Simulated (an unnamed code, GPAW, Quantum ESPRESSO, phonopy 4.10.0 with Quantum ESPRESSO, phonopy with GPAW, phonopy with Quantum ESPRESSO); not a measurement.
# CaO (Lime): zone-centre modes from displaced atoms

Is this structure of CaO (Lime) stable at the zone centre, and do the programs agree?

Calculated with Quantum ESPRESSO 7.5; DFT PBE, scalar-relativistic, plane waves, PseudoDojo norm-conserving pseudopotentials (first level).

### Step 1. Set-up

It takes space group Fm-3m (No. 225, cubic). Conventional cell: a = 4.813 Å, b = 4.813 Å, c = 4.813 Å, α = 90.00°, β = 90.00°, γ = 90.00°. Ca has 6 O at 2.41 Å nearest. O has 6 Ca at 2.41 Å nearest. Farther neighbours and most contacts between anions are not listed.

### Step 2. A probe with smearing

A cheap run with smearing and empty bands tells whether the crystal has a gap, which sets the smearing width and the k meshes later on.

This step: DFT PBE, scalar-relativistic, plane waves, PAW (unnamed code).

File input.yaml:

```yaml
crystal:
  lattice:
    - [-2.4065, 0.0, 2.4065]
    - [0.0, 2.4065, 2.4065]
    - [-2.4065, 2.4065, 0.0]
  atoms:
    - { symbol: Ca, position: [0.0, 0.0, 0.0] }
    - { symbol: O, position: [0.5, 0.5, 0.5] }
kpoints:
  mp_grid: { grid: [6, 6, 6] }
hamiltonian:
  xc: pbe
scf:
  occupations: { method: gaussian, width: 0.1 }
output:
  forces: true
  stress: true
  eigenvalues: true
```

Command:

```bash
$ dft run input.yaml --threads 2 --pin off --max-ram 5120MiB --backend cpu --events-out ev --progress --plain --runs-dir out
```

Numbers of over 12 decimals in the logs are rounded to 6 here.

The program printed:

```text
Engine: dft, x86_64-unknown-linux-gnu
Pseudopotentials: kind: paw
Pseudopotential: Ca, paw, valence charge 10, recommended cutoff 420 eV (normal), Ca.paw
Pseudopotential: O, paw, valence charge 6, recommended cutoff 420 eV (normal), O.paw
Functional definition: PBE
  parameter kappa = 0.804
  parameter beta = 0.066725
  exchange = pbe_x(kappa = kappa, mu = beta*pi^2/3)
  correlation = pbe_c(beta = beta)
Crystal: 2 atoms, lattice volume = 27.873 Å³
Basis set: ecut = 420 eV, 537 PW (Γ), exchange–correlation on 48×48×48 points (8 copies of the dense FFT grid, shifted against one another)
Bands: 12, of which v1, the nominal top of the filled ones, is band 8 counted from 1 (7 counted from 0)
Symmetry: 48 space group operations
Space group: Fm-3m (ITA 225), of the structure as read, at distance tolerance 3.0e-5 Å
k-points: 16 of 216
Non-local potential: Ca, projectors of the file, l = 0: 3, l = 1: 2, l = 2: 2
[...]
E_aug_tail   = 0.002430  (compensation charges beyond the density's cutoff)
  E_ewald      = -1128.379897
  E_smearing   = -0.000000  (= −TS)
  E_closure    = 0.000000  (closes the sum)
  Σ components = -2387.721440   (vs F -2387.721440, Δ=0.00e0)
--- Forces (eV/Å), atoms counted from 1 ---
  atom   1  Ca     0.00000000     0.00000000    -0.00000000
  atom   2  O     -0.00000000    -0.00000000    -0.00000000
  max |Σ_I F_I| component: 1.21e-29 eV/Å
--- Stress (GPa, compression-positive) ---
        1.197034       0.000000      -0.000000
        0.000000       1.197034      -0.000000
        0.000000      -0.000000       1.197034
  P = ⅓ Tr σ = 1.1970 GPa (11.970 kbar)
--- Band table (eV; the first three rows and the last of 16) ---
  k-point 0: bands = [... 4 lower, -7.8595, 7.6489, 7.6489, 7.6489, 12.3462, 13.8763, 13.8763, 13.8763]
  k-point 1: bands = [... 4 lower, -7.5065, 6.7975, 7.3050, 7.3050, 13.4498, 13.8520, 14.3295, 14.3295]
  k-point 2: bands = [... 4 lower, -6.9378, 5.5513, 6.7206, 6.7206, 14.1772, 15.3677, 15.3706, 15.3706]
  k-point 15: bands = [... 4 lower, -7.3398, 6.4398, 6.5873, 6.8438, 12.6772, 15.3025, 15.9620, 17.1611]
[key lines of the parts left out:]
SCF converged after 7 iterations
Free energy (F): -2387.721440 eV
Fermi energy:    9.476791 eV
```

Wall time 4.7 s (2 threads of Intel Xeon Platinum 8259CL at 2.50GHz (Skylake/Cascade Lake), shared host); peak memory 0.3 GiB.

Worked out from the results:

```yaml
pressure: 1.197 GPa
gap_on_the_k_mesh: 3.656 eV
volume_per_atom: 13.94 Å³
```

A gap of 3.7 eV opens on this mesh, so the crystal is taken as an insulator; the start stands at 1.2 GPa.

### Step 3. Relaxing the cell, Quantum ESPRESSO PBE

A level has its own equilibrium cell, which is sought here; levels that aren't relaxed below take the first one's cell. Plane waves with PseudoDojo NC potentials: the basis doesn't move with the atoms and converges with the cutoff.

This step: DFT PBE, scalar-relativistic, plane waves, PseudoDojo norm-conserving pseudopotentials (Quantum ESPRESSO 7.5).

File relax.py:

```python
import os
import numpy as np
from ase.io import read, write
from ase.calculators.espresso import Espresso, EspressoProfile
from ase.constraints import FixSymmetry
from ase.optimize import BFGS
from ase.filters import FrechetCellFilter

def calculator(label):
    return Espresso(profile=EspressoProfile(command='mpirun -n 2 pw.x -nk 2', pseudo_dir=os.path.abspath('pseudo')), directory=label,
                    pseudopotentials={'Ca': 'Ca.upf', 'O': 'O.upf'}, kpts=(8, 8, 8),
                    input_data=dict(ecutwfc=88.0, ecutrho=352.0, occupations='smearing', smearing='gaussian', degauss=0.002, conv_thr=1e-10,
                                    mixing_beta=0.7, electron_maxstep=200, tprnfor=True, tstress=True))

atoms = read('POSCAR')
atoms.set_constraint(FixSymmetry(atoms, symprec=1e-3))
atoms.calc = calculator('relax')
opt = BFGS(FrechetCellFilter(atoms), trajectory='relax.traj')
if not opt.run(fmax=0.002, steps=80):
    raise RuntimeError('relaxation not converged')
print('cell', atoms.cell.cellpar().round(4), 'volume per atom', round(atoms.get_volume() / len(atoms), 4))
```

File POSCAR:

```
Ca O 
 1.0000000000000000
    -2.4064999999999999    0.0000000000000000    2.4064999999999999
     0.0000000000000000    2.4064999999999999    2.4064999999999999
    -2.4064999999999999    2.4064999999999999    0.0000000000000000
 Ca  O  
   1   1
Direct
 -0.0000000000000000  0.0000000000000000 -0.0000000000000000
  0.5000000000000000  0.5000000000000000  0.5000000000000000
```

Command:

```bash
$ python relax.py
```

The program printed:

```text
[clock times left out]
Step          Energy          fmax
BFGS:    0    -1507.163366        0.079054
BFGS:    1    -1507.163608        0.063076
BFGS:    2    -1507.164043        0.000684
cell [ 3.4128  3.4128  3.4128 60.     60.     60.    ] volume per atom 14.0539
```

The steps of the relaxation:

```csv
step,energy less that of the first step (eV),volume (Å³)
1,0.0000,27.87
2,-0.0002,27.92
3,-0.0007,28.11
```

```csv
"conventional cell, symmetrised",before,after,change
a (Å),4.813,4.826,+0.3 %
b (Å),4.813,4.826,+0.3 %
c (Å),4.813,4.826,+0.3 %
volume (Å³/atom),13.94,14.05,+0.8 %
```

Final coordinates:

```xyz
2
Lattice="-2.4132 0.0000 2.4132 0.0000 2.4132 2.4132 -2.4132 2.4132 0.0000" Properties=species:S:1:pos:R:3 pbc="T T T"
Ca    0.0000    0.0000    0.0000
O    -2.4132    2.4132    2.4132
```

Numbers from this step:

* volume per atom: 14.05 Å³

The cutoff is raised for this step, since the stress converges more slowly than the forces and a low one would shrink the cell.

### Step 4. Forces on displaced atoms, Quantum ESPRESSO PBE (own cell)

At the zone centre all cells move alike, so single atoms of the unit cell are moved, by 0.02 Å along the few directions that symmetry leaves unlike.

File forces.py:

```python
import os
import numpy as np
from ase.io import read, write
from ase.calculators.espresso import Espresso, EspressoProfile
from glob import glob

def calculator(label):
    return Espresso(profile=EspressoProfile(command='mpirun -n 2 pw.x -nk 2', pseudo_dir=os.path.abspath('pseudo')), directory=label,
                    pseudopotentials={'Ca': 'Ca.upf', 'O': 'O.upf'}, kpts=(8, 8, 8),
                    input_data=dict(ecutwfc=72.0, ecutrho=288.0, occupations='smearing', smearing='gaussian', degauss=0.002, conv_thr=1e-10,
                                    mixing_beta=0.7, electron_maxstep=200, tprnfor=True, tstress=False))

forces = []
for name in sorted(glob('POSCAR-*')):
    atoms = read(name, format='vasp')
    atoms.calc = calculator(name.replace('POSCAR', 'disp'))
    forces.append(atoms.get_forces())
    print(name, 'energy', round(atoms.get_potential_energy(), 6), 'eV  largest force', round(float(abs(forces[-1]).max()), 5), 'eV/A', flush=True)
np.save('forces.npy', np.array(forces))
```

File POSCAR:

```
Ca O 
 1.0000000000000000
    -2.4132327000000005    0.0000000000000000    2.4132327000000005
     0.0000000000000000    2.4132327000000027    2.4132327000000009
    -2.4132327000000009    2.4132327000000027    0.0000000000000000
 Ca  O  
   1   1
Direct
 -0.0000000000000000  0.0000000000000000 -0.0000000000000000
  0.5000000000000001  0.5000000000000000  0.5000000000000000
```

File displace.py:

```python
import phonopy
from phonopy.interface.calculator import read_crystal_structure, write_supercells_with_displacements

cell, info = read_crystal_structure('POSCAR', interface_mode='vasp')
ph = phonopy.Phonopy(cell, supercell_matrix=[1, 1, 1], primitive_matrix='P')
ph.generate_displacements(distance=0.02)
write_supercells_with_displacements('vasp', ph.supercell, ph.supercells_with_displacements)
ph.save('phonopy_disp.yaml')
print(len(ph.supercells_with_displacements), 'displaced supercells of', len(ph.supercell), 'atoms')
```

Command:

```bash
$ python displace.py
$ python forces.py
```

The program printed:

```text
POSCAR-001 energy -1507.154507 eV  largest force 0.03886 eV/A
POSCAR-002 energy -1507.154507 eV  largest force 0.03885 eV/A
```

The largest force component is 0.039 eV/Å.

### Step 5. From forces to phonons, Quantum ESPRESSO PBE (own cell)

Forces over shifts give the constants, symmetry fills in the rest, and the drift of the forces is removed so that the acoustic modes vanish at Γ.

File phonons.py:

```python
import numpy as np
import phonopy

ph = phonopy.load('phonopy_disp.yaml', produce_fc=False, is_nac=False)
f = np.load('forces.npy')
ph.forces = f - f.mean(axis=1, keepdims=True)
ph.produce_force_constants()
ph.symmetrize_force_constants()
ph.run_qpoints([[0, 0, 0]])
print('THz', np.round(ph.qpoints.frequencies[0], 3))
ph.set_irreps([0, 0, 0], degeneracy_tolerance=0.05)
ph.show_irreps()
```

Command:

```bash
$ python phonons.py
```

The program printed:

```text
THz [-0.     0.     0.     7.663  7.663  7.663]

-------------------------------
  Irreducible representations
-------------------------------
q-point: [0. 0. 0.]
Point group: m-3m
Point group at q-point: m-3m

Original rotation matrices:

     1         2         3         4         5         6
 --------  --------  --------  --------  --------  --------
  1  0  0  -1  0  0   1  1  1  -1 -1 -1   0  1  0   0 -1  0
  0  1  0   0 -1  0   0  0 -1   0  0  1   1  0  0  -1  0  0
  0  0  1   0  0 -1  -1  0  0   1  0  0  -1 -1 -1   1  1  1

     7         8         9        10        11        12
 --------  --------  --------  --------  --------  --------
  0  0 -1   0  0  1   0  0  1   0  0 -1  -1  0  0   1  0  0
  1  1  1  -1 -1 -1  -1 -1 -1   1  1  1   0 -1  0   0  1  0
  0 -1  0   0  1  0   1  0  0  -1  0  0   1  1  1  -1 -1 -1

    13        14        15        16        17        18
 --------  --------  --------  --------  --------  --------
 -1 -1 -1   1  1  1   0 -1  0   0  1  0   0  0  1   0  0 -1
  0  0  1   0  0 -1  -1  0  0   1  0  0   0  1  0   0 -1  0
  0  1  0   0 -1  0   0  0 -1   0  0  1  -1 -1 -1   1  1  1

    19        20        21        22        23        24
 --------  --------  --------  --------  --------  --------
 -1  0  0   1  0  0  -1 -1 -1   1  1  1   0 -1  0   0  1  0
  0  0 -1   0  0  1   1  0  0  -1  0  0   1  1  1  -1 -1 -1
  0 -1  0   0  1  0   0  0  1   0  0 -1  -1  0  0   1  0  0

    25        26        27        28        29        30
 --------  --------  --------  --------  --------  --------
  1  0  0  -1  0  0   1  1  1  -1 -1 -1   0  1  0   0 -1  0
 -1 -1 -1   1  1  1   0 -1  0   0  1  0   0  0  1   0  0 -1
  0  1  0   0 -1  0   0  0 -1   0  0  1   1  0  0  -1  0  0

    31        32        33        34        35        36
 --------  --------  --------  --------  --------  --------
  0  0 -1   0  0  1  -1 -1 -1   1  1  1   0 -1  0   0  1  0
[...]
37        38        39        40        41        42
 --------  --------  --------  --------  --------  --------
[...]
43        44        45        46        47        48
 --------  --------  --------  --------  --------  --------
[...]
Transformation matrix:

-0.500  0.000 -0.500
 0.000  0.500  0.500
 0.500  0.500 -0.000

Rotation matrices after transformation matrix:

     E         i        C4        S4       C4^2       sgh
 --------  --------  --------  --------  --------  --------
[...]
C4        S4       C4^2       sgh       C2        sgd
 --------  --------  --------  --------  --------  --------
[...]
C4^2       sgh       C2        sgd       C3        S6
 --------  --------  --------  --------  --------  --------
[...]
C2        sgd       C3        S6        C4        S4
 --------  --------  --------  --------  --------  --------
[...]
C3        S6        C2        sgd       C3        S6
 --------  --------  --------  --------  --------  --------
[...]
C4        S4        C3        S6        C4        S4
 --------  --------  --------  --------  --------  --------
[...]
0  1  0   0 -1  0   0  0  1   0  0 -1   0  0  1   0  0 -1
  1  0  0  -1  0  0   1  0  0  -1  0  0   0 -1  0   0  1  0

    C3        S6        C2        sgd       C3        S6
 --------  --------  --------  --------  --------  --------
  0 -1  0   0  1  0  -1  0  0   1  0  0   0 -1  0   0  1  0
  0  0  1   0  0 -1   0  0  1   0  0 -1   0  0 -1   0  0  1
 -1  0  0   1  0  0   0  1  0   0 -1  0   1  0  0  -1  0  0

    C2        sgd       C3        S6        C4        S4
 --------  --------  --------  --------  --------  --------
 -1  0  0   1  0  0   0  1  0   0 -1  0   1  0  0  -1  0  0
  0  0 -1   0  0  1   0  0 -1   0  0  1   0  0 -1   0  0  1
  0 -1  0   0  1  0  -1  0  0   1  0  0   0  1  0   0 -1  0

Character table:

  1 (  -0.000): T1u
    ( 3,   0.0) ( 3, 180.0) ( 1,   0.0) ( 1, 180.0) ( 1, 180.0) ( 1,   0.0)
    ( 1,   0.0) ( 1, 180.0) ( 1, 180.0) ( 1,   0.0) ( 1, 180.0) ( 1,   0.0)
    ( 1, 180.0) ( 1,   0.0) ( 1, 180.0) ( 1,   0.0) ( 0,   0.0) ( 0,   0.0)
    ( 1, 180.0) ( 1,   0.0) ( 0,   0.0) ( 0,   0.0) ( 1,   0.0) ( 1, 180.0)
    ( 0,   0.0) ( 0,   0.0) ( 1, 180.0) ( 1,   0.0) ( 0,   0.0) ( 0,   0.0)
    ( 1,   0.0) ( 1, 180.0) ( 0,   0.0) ( 0,   0.0) ( 1,   0.0) ( 1, 180.0)
    ( 0,   0.0) ( 0,   0.0) ( 1, 180.0) ( 1,   0.0) ( 0,   0.0) ( 0,   0.0)
    ( 1, 180.0) ( 1,   0.0) ( 0,   0.0) ( 0,   0.0) ( 1,   0.0) ( 1, 180.0)

  4 (   7.663): T1u
    ( 3,   0.0) ( 3, 180.0) ( 1,   0.0) ( 1, 180.0) ( 1, 180.0) ( 1,   0.0)
    ( 1,   0.0) ( 1, 180.0) ( 1, 180.0) ( 1,   0.0) ( 1, 180.0) ( 1,   0.0)
    ( 1, 180.0) ( 1,   0.0) ( 1, 180.0) ( 1,   0.0) ( 0,   0.0) ( 0,   0.0)
    ( 1, 180.0) ( 1,   0.0) ( 0,   0.0) ( 0,   0.0) ( 1,   0.0) ( 1, 180.0)
    ( 0,   0.0) ( 0,   0.0) ( 1, 180.0) ( 1,   0.0) ( 0,   0.0) ( 0,   0.0)
    ( 1,   0.0) ( 1, 180.0) ( 0,   0.0) ( 0,   0.0) ( 1,   0.0) ( 1, 180.0)
    ( 0,   0.0) ( 0,   0.0) ( 1, 180.0) ( 1,   0.0) ( 0,   0.0) ( 0,   0.0)
    ( 1, 180.0) ( 1,   0.0) ( 0,   0.0) ( 0,   0.0) ( 1,   0.0) ( 1, 180.0)
```

Numbers from this step:

```
highest optical zone-centre mode (no LO-TO term) : 255.6 cm⁻¹
lowest optical zone-centre mode                  : 255.6 cm⁻¹
```

No LO-TO term; unit eigenvectors of the mass-weighted matrix. The modes at Γ (shares of kinetic energy by element, %):

```csv
mode,frequency (cm⁻¹),symmetry,Ca %,O %
1,0.0,T1u,71,29
2,0.0,T1u,71,29
3,0.0,T1u,71,29
4,255.6,T1u,29,71
5,255.6,T1u,29,71
6,255.6,T1u,29,71
```

Displacements in mode 5 (255.6 cm⁻¹), the largest set to 1:
```
Ca1  0.00 -0.40 -0.03
O2   0.00  1.00  0.07
```

The lowest optical mode at Γ lies at 256 cm⁻¹.

### Step 6. Relaxing the cell, GPAW PBE

A level has its own equilibrium cell, which is sought here; levels that aren't relaxed below take the first one's cell. Plane waves don't move with the atoms and converge with the cutoff; the PAW setups add fixed atomic parts.

This step: DFT PBE, scalar-relativistic, plane waves, GPAW PAW setups (GPAW 26.7.0).

File relax.py:

```python
import os
import numpy as np
from ase.io import read, write
from gpaw import GPAW, PW, FermiDirac
from ase.constraints import FixSymmetry
from ase.optimize import BFGS
from ase.filters import FrechetCellFilter

def calculator(label):
    return GPAW(mode=PW(850), xc='PBE', kpts={'size': (8, 8, 8), 'gamma': True}, occupations=FermiDirac(0.01),
                convergence={'forces': 1e-4, 'density': 1e-7}, maxiter=200, txt=label + '.txt')

atoms = read('POSCAR')
atoms.set_constraint(FixSymmetry(atoms, symprec=1e-3))
atoms.calc = calculator('relax')
opt = BFGS(FrechetCellFilter(atoms), trajectory='relax.traj')
if not opt.run(fmax=0.002, steps=80):
    raise RuntimeError('relaxation not converged')
print('cell', atoms.cell.cellpar().round(4), 'volume per atom', round(atoms.get_volume() / len(atoms), 4))
```

POSCAR is that of step 4.

Command:

```bash
$ mpirun -n 2 gpaw python relax.py
```

The program printed:

```text
[clock times left out]
Step          Energy          fmax
BFGS:    0      -13.117072        0.077900
BFGS:    1      -13.117310        0.062136
BFGS:    2      -13.117739        0.000675
cell [ 3.4222  3.4222  3.4222 60.     60.     60.    ] volume per atom 14.1703
cell [ 3.4222  3.4222  3.4222 60.     60.     60.    ] volume per atom 14.1703
```

Relaxation path:

```csv
step,energy less that of the first step (eV),volume (Å³)
1,0.0000,28.11
2,-0.0002,28.15
3,-0.0007,28.34
```

```csv
"conventional cell, symmetrised",before,after,change
a (Å),4.826,4.840,+0.3 %
b (Å),4.826,4.840,+0.3 %
c (Å),4.826,4.840,+0.3 %
volume (Å³/atom),14.05,14.17,+0.8 %
```

The relaxed structure:

```xyz
2
Lattice="-2.4199 0.0000 2.4199 0.0000 2.4199 2.4199 -2.4199 2.4199 0.0000" Properties=species:S:1:pos:R:3 pbc="T T T"
Ca    0.0000    0.0000    0.0000
O    -2.4199    2.4199    2.4199
```

Numbers from this step:

```yaml
volume_per_atom: 14.17 Å³
```

Its volume is 0.8 % above that of the first level. The cutoff is raised for this step, since the stress converges more slowly than the forces and a low one would shrink the cell.

### Step 7. Displaced cells, GPAW PBE (own cell)

File forces.py:

```python
import os
import numpy as np
from ase.io import read, write
from gpaw import GPAW, PW, FermiDirac
from glob import glob
from ase.parallel import parprint, world

def calculator(label):
    return GPAW(mode=PW(500), xc='PBE', kpts={'size': (8, 8, 8), 'gamma': True}, occupations=FermiDirac(0.01),
                convergence={'forces': 1e-4, 'density': 1e-7}, maxiter=200, txt=label + '.txt')

forces = []
for name in sorted(glob('POSCAR-*')):
    atoms = read(name, format='vasp')
    atoms.calc = calculator(name.replace('POSCAR', 'disp'))
    forces.append(atoms.get_forces())
    parprint(name, 'energy', round(atoms.get_potential_energy(), 6), 'eV  largest force', round(float(abs(forces[-1]).max()), 5), 'eV/A', flush=True)
if world.rank == 0:
    np.save('forces.npy', np.array(forces))
```

File POSCAR:

```
Ca O 
 1.0000000000000000
    -2.4198775999999991    0.0000000000000000    2.4198775999999995
     0.0000000000000000    2.4198776000000000    2.4198775999999995
    -2.4198775999999991    2.4198775999999995    0.0000000000000000
 Ca  O  
   1   1
Direct
  0.0000000000000000  0.0000000000000000 -0.0000000000000000
  0.5000000000000001  0.4999999999999999  0.5000000000000000
```

displace.py is that of step 4.

Command:

```bash
$ python displace.py
$ mpirun -n 2 gpaw python forces.py
```

The program printed:

```text
POSCAR-001 energy -12.688996 eV  largest force 0.04023 eV/A
POSCAR-002 energy -12.688991 eV  largest force 0.04056 eV/A
```

Worked out from the results:

| Property | Result |
| --- | --- |
| net force left over, by displaced cell | 1.00e-5, 3.30e-4 eV/Å |

The largest force component is 0.041 eV/Å. The forces are taken at 500 eV, well under the cutoff of the relaxation, so they carry a larger basis error.

[end of part 1 of 2]

[Host names and launcher messages were left out of these logs when they were recorded.]

[Logs are printed without paths, hosts, clocks, repeated set-up lines and the standing remarks that a program may print on its own settings, such as how far it seeks lower states.]

[Hosts, paths, dates, database ids (printed as entryN), source tags and the programs' standing remarks are cut or masked in the printed files.]
